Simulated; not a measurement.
# From PBE to G0W0: YF3 (Pnma)

How far does one-shot GW move the PBE gap of YF3 (Pnma)?

Program: an electronic-structure code. Level of theory: PBE, then G0W0 on it, plane waves, PAW. Results are calculated unless marked as measured.

### Step 1. Starting point

Symmetry: Pnma, No. 62, orthorhombic system. The conventional cell has a = 6.354 Å, b = 6.854 Å, c = 4.395 Å, α = 90.00°, β = 90.00°, γ = 90.00°. Nearest to Y lie 9 F at 2.28 to 2.54 Å. Nearest to F lie 3 Y at 2.28 to 2.54 Å. F has 3 Y at 2.28 to 2.31 Å nearest. Farther neighbours and most contacts between anions are not listed.

The cell and positions come from the Crystallography Open Database and are kept as given unless a step says otherwise. The default PAW set here is soft_2. Its files were made with PBE.

### Step 2. Bands along the symmetry lines

Levels along a band path and on the mesh show where this functional puts the band edges.

This step: DFT, PBE, plane waves, PAW.

input.yaml reads:

```yaml
crystal:
  lattice:
    - [6.3537, 0.0, 0.0]
    - [0.0, 6.8545, 0.0]
    - [0.0, 0.0, 4.3953]
  atoms:
    - { symbol: "Y", position: [0.3673, 0.25, 0.0591] }
    - { symbol: "Y", position: [0.1327, 0.75, 0.5591] }
    - { symbol: "Y", position: [0.8673, 0.25, 0.4409] }
    - { symbol: "Y", position: [0.6327, 0.75, 0.9409] }
    - { symbol: F, position: [0.5227, 0.25, 0.591] }
    - { symbol: F, position: [0.9773, 0.75, 0.091] }
    - { symbol: F, position: [0.0227, 0.25, 0.909] }
    - { symbol: F, position: [0.4773, 0.75, 0.409] }
    - { symbol: F, position: [0.1652, 0.0643, 0.3755] }
    - { symbol: F, position: [0.3348, 0.9357, 0.8755] }
    - { symbol: F, position: [0.6652, 0.4357, 0.1245] }
    - { symbol: F, position: [0.8348, 0.5643, 0.6245] }
    - { symbol: F, position: [0.8348, 0.9357, 0.6245] }
    - { symbol: F, position: [0.6652, 0.0643, 0.1245] }
    - { symbol: F, position: [0.3348, 0.5643, 0.8755] }
    - { symbol: F, position: [0.1652, 0.4357, 0.3755] }
kpoints:
  mp_grid: { grid: [4, 4, 6] }
  band_path:
    path:
      - [[0.0, 0.0, 0.0], [0.5, 0.0, 0.0], [0.5, 0.5, 0.0], [0.0, 0.5, 0.0], [0.0, 0.0, 0.0], [0.0, 0.0, 0.5], [0.5, 0.0, 0.5], [0.5, 0.5, 0.5], [0.0, 0.5, 0.5], [0.0, 0.0, 0.5]]
      - [[0.5, 0.0, 0.0], [0.5, 0.0, 0.5]]
      - [[0.0, 0.5, 0.0], [0.0, 0.5, 0.5]]
      - [[0.5, 0.5, 0.0], [0.5, 0.5, 0.5]]
    npoints: 10
hamiltonian:
  xc: pbe
scf:
  occupations: { method: fermi_dirac, width: 0.02 }
  n_extra_bands: 9
output:
  forces: true
  stress: true
  eigenvalues: true
  write_density: true
  write_potential: true
  elf: true
  volumetric_format: npy
```

Command:

```sh
> dft run input.yaml --threads 3 --pin off --max-ram 64512MiB --backend cuda --events-out ev --progress --plain --runs-dir out --devices 1 --max-vram 24GiB  # rebuilt from the run's record
```

Numbers of over 12 decimals in the logs are rounded to 6 here.

Output:

```text
scf.n_extra_bands = 9 over 64 filled bands (N_el = 128.0): the run solves 73 bands
GPUs: using 1 of 1 available (devices: 1).
Engine: dft, x86_64-unknown-linux-gnu
Pseudopotentials: kind: paw
Pseudopotential: Y, paw, valence charge 11, recommended cutoff 420 eV (normal), Y.paw
Pseudopotential: F, paw, valence charge 7, recommended cutoff 420 eV (normal), F.paw
Functional definition: PBE
  parameter kappa = 0.804
  parameter beta = 0.066725
  exchange = pbe_x(kappa = kappa, mu = beta*pi^2/3)
  correlation = pbe_c(beta = beta)
device memory: the entry about to start is reckoned to put 4.9 GiB on a device that reports 68.1 GiB free (of which the cap on the GPU budget leaves the run 24.0 GiB)
GPU FFT provider: cuFFT
GPU libraries: cuBLAS 13.8.2, cuFFT 12.4.0, cuSOLVER 12.3.4
Crystal: 16 atoms, lattice volume = 191.422 Å³
Basis set: ecut = 420 eV, 3753 PW (Γ), exchange–correlation on 90×96×60 points (8 copies of the dense FFT grid, shifted against one another)
Bands: 73, of which v1, the nominal top of the filled ones, is band 64 counted from 1 (63 counted from 0)
Symmetry: 8 space group operations
Space group: Pnma (ITA 62), of the structure as read, at distance tolerance 5.8e-5 Å
k-points: 36 of 96
Non-local potential: Y, projectors of the file, l = 0: 3, l = 1: 2, l = 2: 2, l = 3: 1
Non-local potential: F, projectors of the file, l = 0: 2, l = 1: 2, l = 2: 1
PAW form: soft (Blöchl's): semilocal exchange-correlation on the pseudo side does not see the compensation charge
PAW one-centre angular grid: Y, 590 points (default); XC on 64 Gauss nodes
PAW one-centre angular grid: F, 110 points (default); XC on 64 Gauss nodes
Initial density: superposition of atomic densities (neutral atoms: chi_scale 0, normalization atom), corrected by the library's trained network
Initial wavefunctions: pseudopotential atomic-orbital guess
GPU buffer pool allocated for 64800 grid points (all kernels)
GPU transforms: local potential and band sums: pruned to the plane-wave sphere, on 45×45×30
Functional: x = pbe(κ = 0.804, μ = 0.219515), c = pbe(β = 0.066725)
SCF iter   1: F=—  HF=-25127.442823 eV  |F-HF|=—  |Δ(HF+E_count)|=         —  Δρ=1.39e-3  dr2=9.59e-4  ethr=1.77e-3  ⟨swp⟩=5.0  Hψ=9412  notcnv=0
preconditioner: auto → Resta (q_TF=auto, 2.551 Å⁻¹)  ε∞=3.9  [insulator: Δε(μ)=7.888 eV  Ē_g=17.233 eV  σ=0.020 eV  W_gap=1.00  n_scr=54 (ndim 8)  ℏωp=29.4 eV  f_vac=0.033  D(μ)=0.00/eV (n_scr^D=0)  ε∞_Penn≈3.9]
SCF iter   2: F=—  HF=-25127.447816 eV  |F-HF|=—  |Δ(HF+E_count)|=   4.99e-3  Δρ=7.73e-4  dr2=3.23e-4  ethr=7.49e-7  ⟨swp⟩=3.4  Hψ=7093  notcnv=0  defer=57
SCF iter   3: F=—  HF=-25127.449419 eV  |F-HF|=—  |Δ(HF+E_count)|=   1.60e-3  Δρ=1.37e-4  dr2=1.99e-5  ethr=2.52e-7  ⟨swp⟩=2.0  Hψ=4966  notcnv=0  defer=57
SCF iter   4: F=—  HF=-25127.449210 eV  |F-HF|=—  |Δ(HF+E_count)|=   2.09e-4  Δρ=5.21e-5  dr2=3.91e-6  ethr=1.55e-8  ⟨swp⟩=2.0  Hψ=4714  notcnv=0  defer=57
SCF iter   5: F=—  HF=-25127.449211 eV  |F-HF|=—  |Δ(HF+E_count)|=   1.62e-6  Δρ=1.54e-5  dr2=4.79e-7  ethr=3.05e-9  ⟨swp⟩=2.0  Hψ=3850  notcnv=0  defer=57
SCF iter   6: F=-25127.449212 eV  HF=-25127.449212 eV  |F-HF|=7.22e-9  |Δ(HF+E_count)|=   3.31e-7  Δρ=5.85e-6  dr2=6.66e-8  ethr=7.81e-11  ⟨swp⟩=15.4  Hψ=27239  notcnv=0
SCF 1 converged in 6 iterations: F = -25127.449212 eV  dr2 = 6.66e-8
  greatest PAW one-centre occupation: 0.994 electrons in one spin orbital (limit 2), on the Y atom at site 3 (counted from 0), in its partial waves of l = 0
device memory: the entry about to start is reckoned to put 4.3 GiB on a device that reports 68.1 GiB free (of which the cap on the GPU budget leaves the run 24.0 GiB)
NSCF: frozen V_eff on 124 k-points
SCF converged after 6 iterations
Free energy (F): -25127.449212 eV
Harris-Foulkes:  -25127.449212 eV  (|F-HF|=7.22e-9)
Internal energy: -25127.449212 eV  (E = F + TS)
E sigma→0 (E₀):  -25127.449212 eV
Fermi energy:    9.496053 eV
--- Per-component energies (eV) ---
  E_band       = -644.850322
  E_kinetic    = 3709.369507
  E_local      = -8228.646117  (includes V_loc(G=0)·N_el)
  E_nonlocal   = 1078.075046
  E_hartree    = 2919.794952
  E_xc         = -1660.515249
  E_vxc        = -2036.186813  (∫ρ·V_xc dr)
  E_paw        = -13709.022548  (= ΣΔE_a)
  E_vpaw       = -1007.084733  (= ΣTr[D̂ρ^β])
  E_aug_tail   = 0.025105  (compensation charges beyond the density's cutoff)
  E_ewald      = -9236.529907
  E_smearing   = -0.000000  (= −TS)
  E_closure    = -0.000000  (closes the sum)
  Σ components = -25127.449212   (vs F -25127.449212, Δ=0.00e0)
--- Forces (eV/Å), atoms counted from 1 ---
  atom   1  Y      0.06386962     0.00000000    -0.02830094
  atom   2  Y     -0.06386962     0.00000000    -0.02830094
  atom   3  Y      0.06386962     0.00000000     0.02830094
  atom   4  Y     -0.06386962     0.00000000     0.02830094
  atom   5  F     -0.02036481    -0.00000000     0.03477390
  atom   6  F      0.02036481     0.00000000     0.03477390
  atom   7  F     -0.02036481     0.00000000    -0.03477390
  atom   8  F      0.02036481    -0.00000000    -0.03477390
  atom   9  F     -0.02213696    -0.10942153     0.05731685
  atom  10  F      0.02213696     0.10942153     0.05731685
  atom  11  F     -0.02213696     0.10942153    -0.05731685
  atom  12  F      0.02213696    -0.10942153    -0.05731685
  atom  13  F      0.02213696     0.10942153    -0.05731685
  atom  14  F     -0.02213696    -0.10942153    -0.05731685
  atom  15  F      0.02213696    -0.10942153     0.05731685
  atom  16  F     -0.02213696     0.10942153     0.05731685
  max |Σ_I F_I| component: 2.78e-17 eV/Å
--- Stress (GPa, compression-positive) ---
        4.019702       0.000000       0.000000
        0.000000       4.661659       0.000000
        0.000000       0.000000       4.331866
  P = ⅓ Tr σ = 4.3377 GPa (43.377 kbar)
--- Band table (eV; the first three rows and the last of 36) ---
  k-point 0: bands = [... 60 lower, 5.3842, 5.4351, 5.4454, 5.4814, 13.4819, 13.7727, 13.8201, 13.9274, ... 5 higher]
  k-point 1: bands = [... 60 lower, 5.2693, 5.3301, 5.4622, 5.4803, 13.5858, 13.7936, 13.8987, 13.9156, ... 5 higher]
  k-point 2: bands = [... 60 lower, 5.2021, 5.2172, 5.5071, 5.5091, 13.5030, 13.6042, 13.8564, 13.8893, ... 5 higher]
  k-point 35: bands = [... 60 lower, 5.3248, 5.3248, 5.3248, 5.3248, 13.7584, 13.7584, 13.7584, 13.7584, ... 5 higher]
```

It took 6.4 s on 1 × NVIDIA H100 80GB HBM3 (shared by 3 runs) with 3 threads of AMD EPYC 7R13 (Zen 3), shared host; peak memory 1.1 GiB; 11 s of CPU time.

In the SCF lines HF is the Harris–Foulkes energy and dr2 the Hartree energy of the density residual, in eV; the loop may stop once dr2 is under the threshold and the program's other checks hold. Hψ counts applications of the Hamiltonian.

Numbers from this step:

| Quantity | Value |
| --- | --- |
| pressure | 4.338 GPa |
| filled bands | 64 |
| gap | 7.892 eV |
| valence top at | Z |
| conduction bottom at | Z |
| least direct gap | 7.892 eV |

Over mesh and path the gap is 7.892 eV, direct, at k = (0.000, 0.000, 0.500). The pressure in this cell is 4 GPa; the cell is kept.

The electronic bands at the labelled points (eV, zero at the top of the highest nominally filled band):

| point | band 61 | band 62 | band 63 | band 64 | band 65 | band 66 | band 67 | band 68 |
| --- | --- | --- | --- | --- | --- | --- | --- | --- |
| Γ | -0.15 | -0.10 | -0.09 | -0.06 | 7.94 | 8.23 | 8.28 | 8.39 |
| halfway | -0.16 | -0.14 | -0.11 | -0.08 | 8.04 | 8.31 | 8.31 | 8.46 |
| X | -0.16 | -0.16 | -0.14 | -0.14 | 8.15 | 8.15 | 8.45 | 8.45 |
| halfway | -0.17 | -0.17 | -0.15 | -0.15 | 8.19 | 8.19 | 8.43 | 8.43 |
| S | -0.17 | -0.17 | -0.17 | -0.17 | 8.32 | 8.32 | 8.32 | 8.32 |
| halfway | -0.20 | -0.20 | -0.17 | -0.17 | 8.17 | 8.17 | 8.42 | 8.42 |
| Y | -0.24 | -0.24 | -0.16 | -0.16 | 8.13 | 8.13 | 8.33 | 8.33 |
| halfway | -0.27 | -0.22 | -0.15 | -0.07 | 8.04 | 8.21 | 8.23 | 8.36 |
| Γ | -0.15 | -0.10 | -0.09 | -0.06 | 7.94 | 8.23 | 8.28 | 8.39 |
| halfway | -0.36 | -0.26 | -0.05 | -0.04 | 8.03 | 8.22 | 8.28 | 8.38 |
| Z | -0.42 | -0.42 | 0.00 | 0.00 | 7.89 | 7.89 | 8.33 | 8.33 |
| halfway | -0.44 | -0.44 | -0.02 | -0.02 | 7.91 | 7.91 | 8.36 | 8.36 |
| U | -0.43 | -0.43 | -0.03 | -0.03 | 7.95 | 7.95 | 8.38 | 8.38 |
| halfway | -0.38 | -0.38 | -0.08 | -0.08 | 8.03 | 8.03 | 8.35 | 8.35 |
| R | -0.21 | -0.21 | -0.21 | -0.21 | 8.22 | 8.22 | 8.22 | 8.22 |
| halfway | -0.31 | -0.31 | -0.13 | -0.13 | 8.12 | 8.12 | 8.25 | 8.25 |
| T | -0.40 | -0.40 | -0.10 | -0.10 | 8.06 | 8.06 | 8.22 | 8.22 |
| halfway | -0.44 | -0.44 | -0.04 | -0.04 | 7.97 | 7.97 | 8.27 | 8.27 |
| Z | -0.42 | -0.42 | 0.00 | 0.00 | 7.89 | 7.89 | 8.33 | 8.33 |
| jump to X | -0.16 | -0.16 | -0.14 | -0.14 | 8.15 | 8.15 | 8.45 | 8.45 |
| halfway | -0.29 | -0.29 | -0.04 | -0.04 | 8.11 | 8.11 | 8.44 | 8.44 |
| U | -0.43 | -0.43 | -0.03 | -0.03 | 7.95 | 7.95 | 8.38 | 8.38 |
| jump to Y | -0.24 | -0.24 | -0.16 | -0.16 | 8.13 | 8.13 | 8.33 | 8.33 |
| halfway | -0.22 | -0.22 | -0.15 | -0.15 | 8.15 | 8.15 | 8.30 | 8.30 |
| T | -0.40 | -0.40 | -0.10 | -0.10 | 8.06 | 8.06 | 8.22 | 8.22 |
| jump to S | -0.17 | -0.17 | -0.17 | -0.17 | 8.32 | 8.32 | 8.32 | 8.32 |

ELF in the ac plane at fractional y = 0.250, with atoms of Y and F within 0.2 Å of it. It is the smooth field of the valence electrons, not physical close to the nuclei.

Ten even steps from '_' (0.01) to '@' (0.85), each cell a mean:
```
**%%%%--==@@@@@@@@--__________::%%@@
##%%%%--..++**++::....________::##@@
%%%%**::____..::==####++..______--##
--==::______::**@@%%@@%%--__::--::::
..__________--%%@@**%%%%--::%%@@@@**
++__________::##@@%%%%%%::**@@%%@@@@
**____________--##%%%%==..##@@****@@
==______________..--::____**@@@@@@@@
..________==****--________::**@@@@**
..______==@@@@@@@@--________..::::..
**++::..##@@####@@++____________..++
@@@@**..##@@####@@**__________..**@@
```
Columns run along a (6.4 Å), rows up along c (4.4 Å). Atoms in or near the plane, at fractional coordinates: Y at (0.37, 0.06), Y at (0.87, 0.44), F at (0.52, 0.59), F at (0.02, 0.91).

Electrostatic potential energy in the ac plane at fractional y = 0.250, with atoms of Y and F within 0.2 Å of it. With pseudopotentials it is smooth inside the atoms' cores, unlike the true potential.

Values in eV, 7 rows by 16 columns, each cell a mean:
```
-36 -30   3   4 -12 -29 -31 -17   1   9  12  13  13  12  10 -23
 -9   0  11  10   7   5   5   3  -2   5  12  11   9   7   7   0
  3   9  12  13  12  12  10 -22 -35 -28   4   5  -7 -21 -23 -11
 -9   7  11  12  12  12  11  -4 -18 -10   6  -3 -32 -49 -49 -39
 -4   7  10  10   6   2   2   5   8  10   9   1 -22 -41 -42 -29
  7  10   9   2 -17 -35 -37 -23  -1   8  10   9   4  -2  -3   2
 -9  -2   7  -3 -34 -50 -50 -41 -10   6  11  12  12  11  11   2
```
Columns run along a (6.4 Å; values clipped at the 3rd and 97th percentile), rows up along c (4.4 Å). Atoms in or near the plane, at fractional coordinates: Y at (0.37, 0.06), Y at (0.87, 0.44), F at (0.52, 0.59), F at (0.02, 0.91).

(Continued in part 2 of 2.)

[Paths, hosts, dates, memory and timing lines, banners, echoed tables and standing remarks are left out of the program output.]

[Logs are printed without paths, hosts, clocks, repeated set-up lines and the standing remarks that a program may print on its own settings, such as how far it seeks lower states.]

[Runs of the session that timed out or met a known fault of the program may be left out.]

[Cells called generated may have been cut or substituted from an entry of the Crystallography Open Database or the Materials Project.]

[Hosts, paths, dates, database ids (printed as entryN), source tags and the programs' standing remarks are cut or masked in the printed files.]

[Where an RPA ε∞ is given, it is that of the G0W0 mesh and is not shown converged in it. Names of k-points follow the symmetry that the program found, which can be lower than the space group named. Band edges on a path are those of the sampled points; other points can move an edge, and change direct to indirect where valleys lie close.]

[Hybrid gaps are those of their k-mesh and are not shown converged in it.]
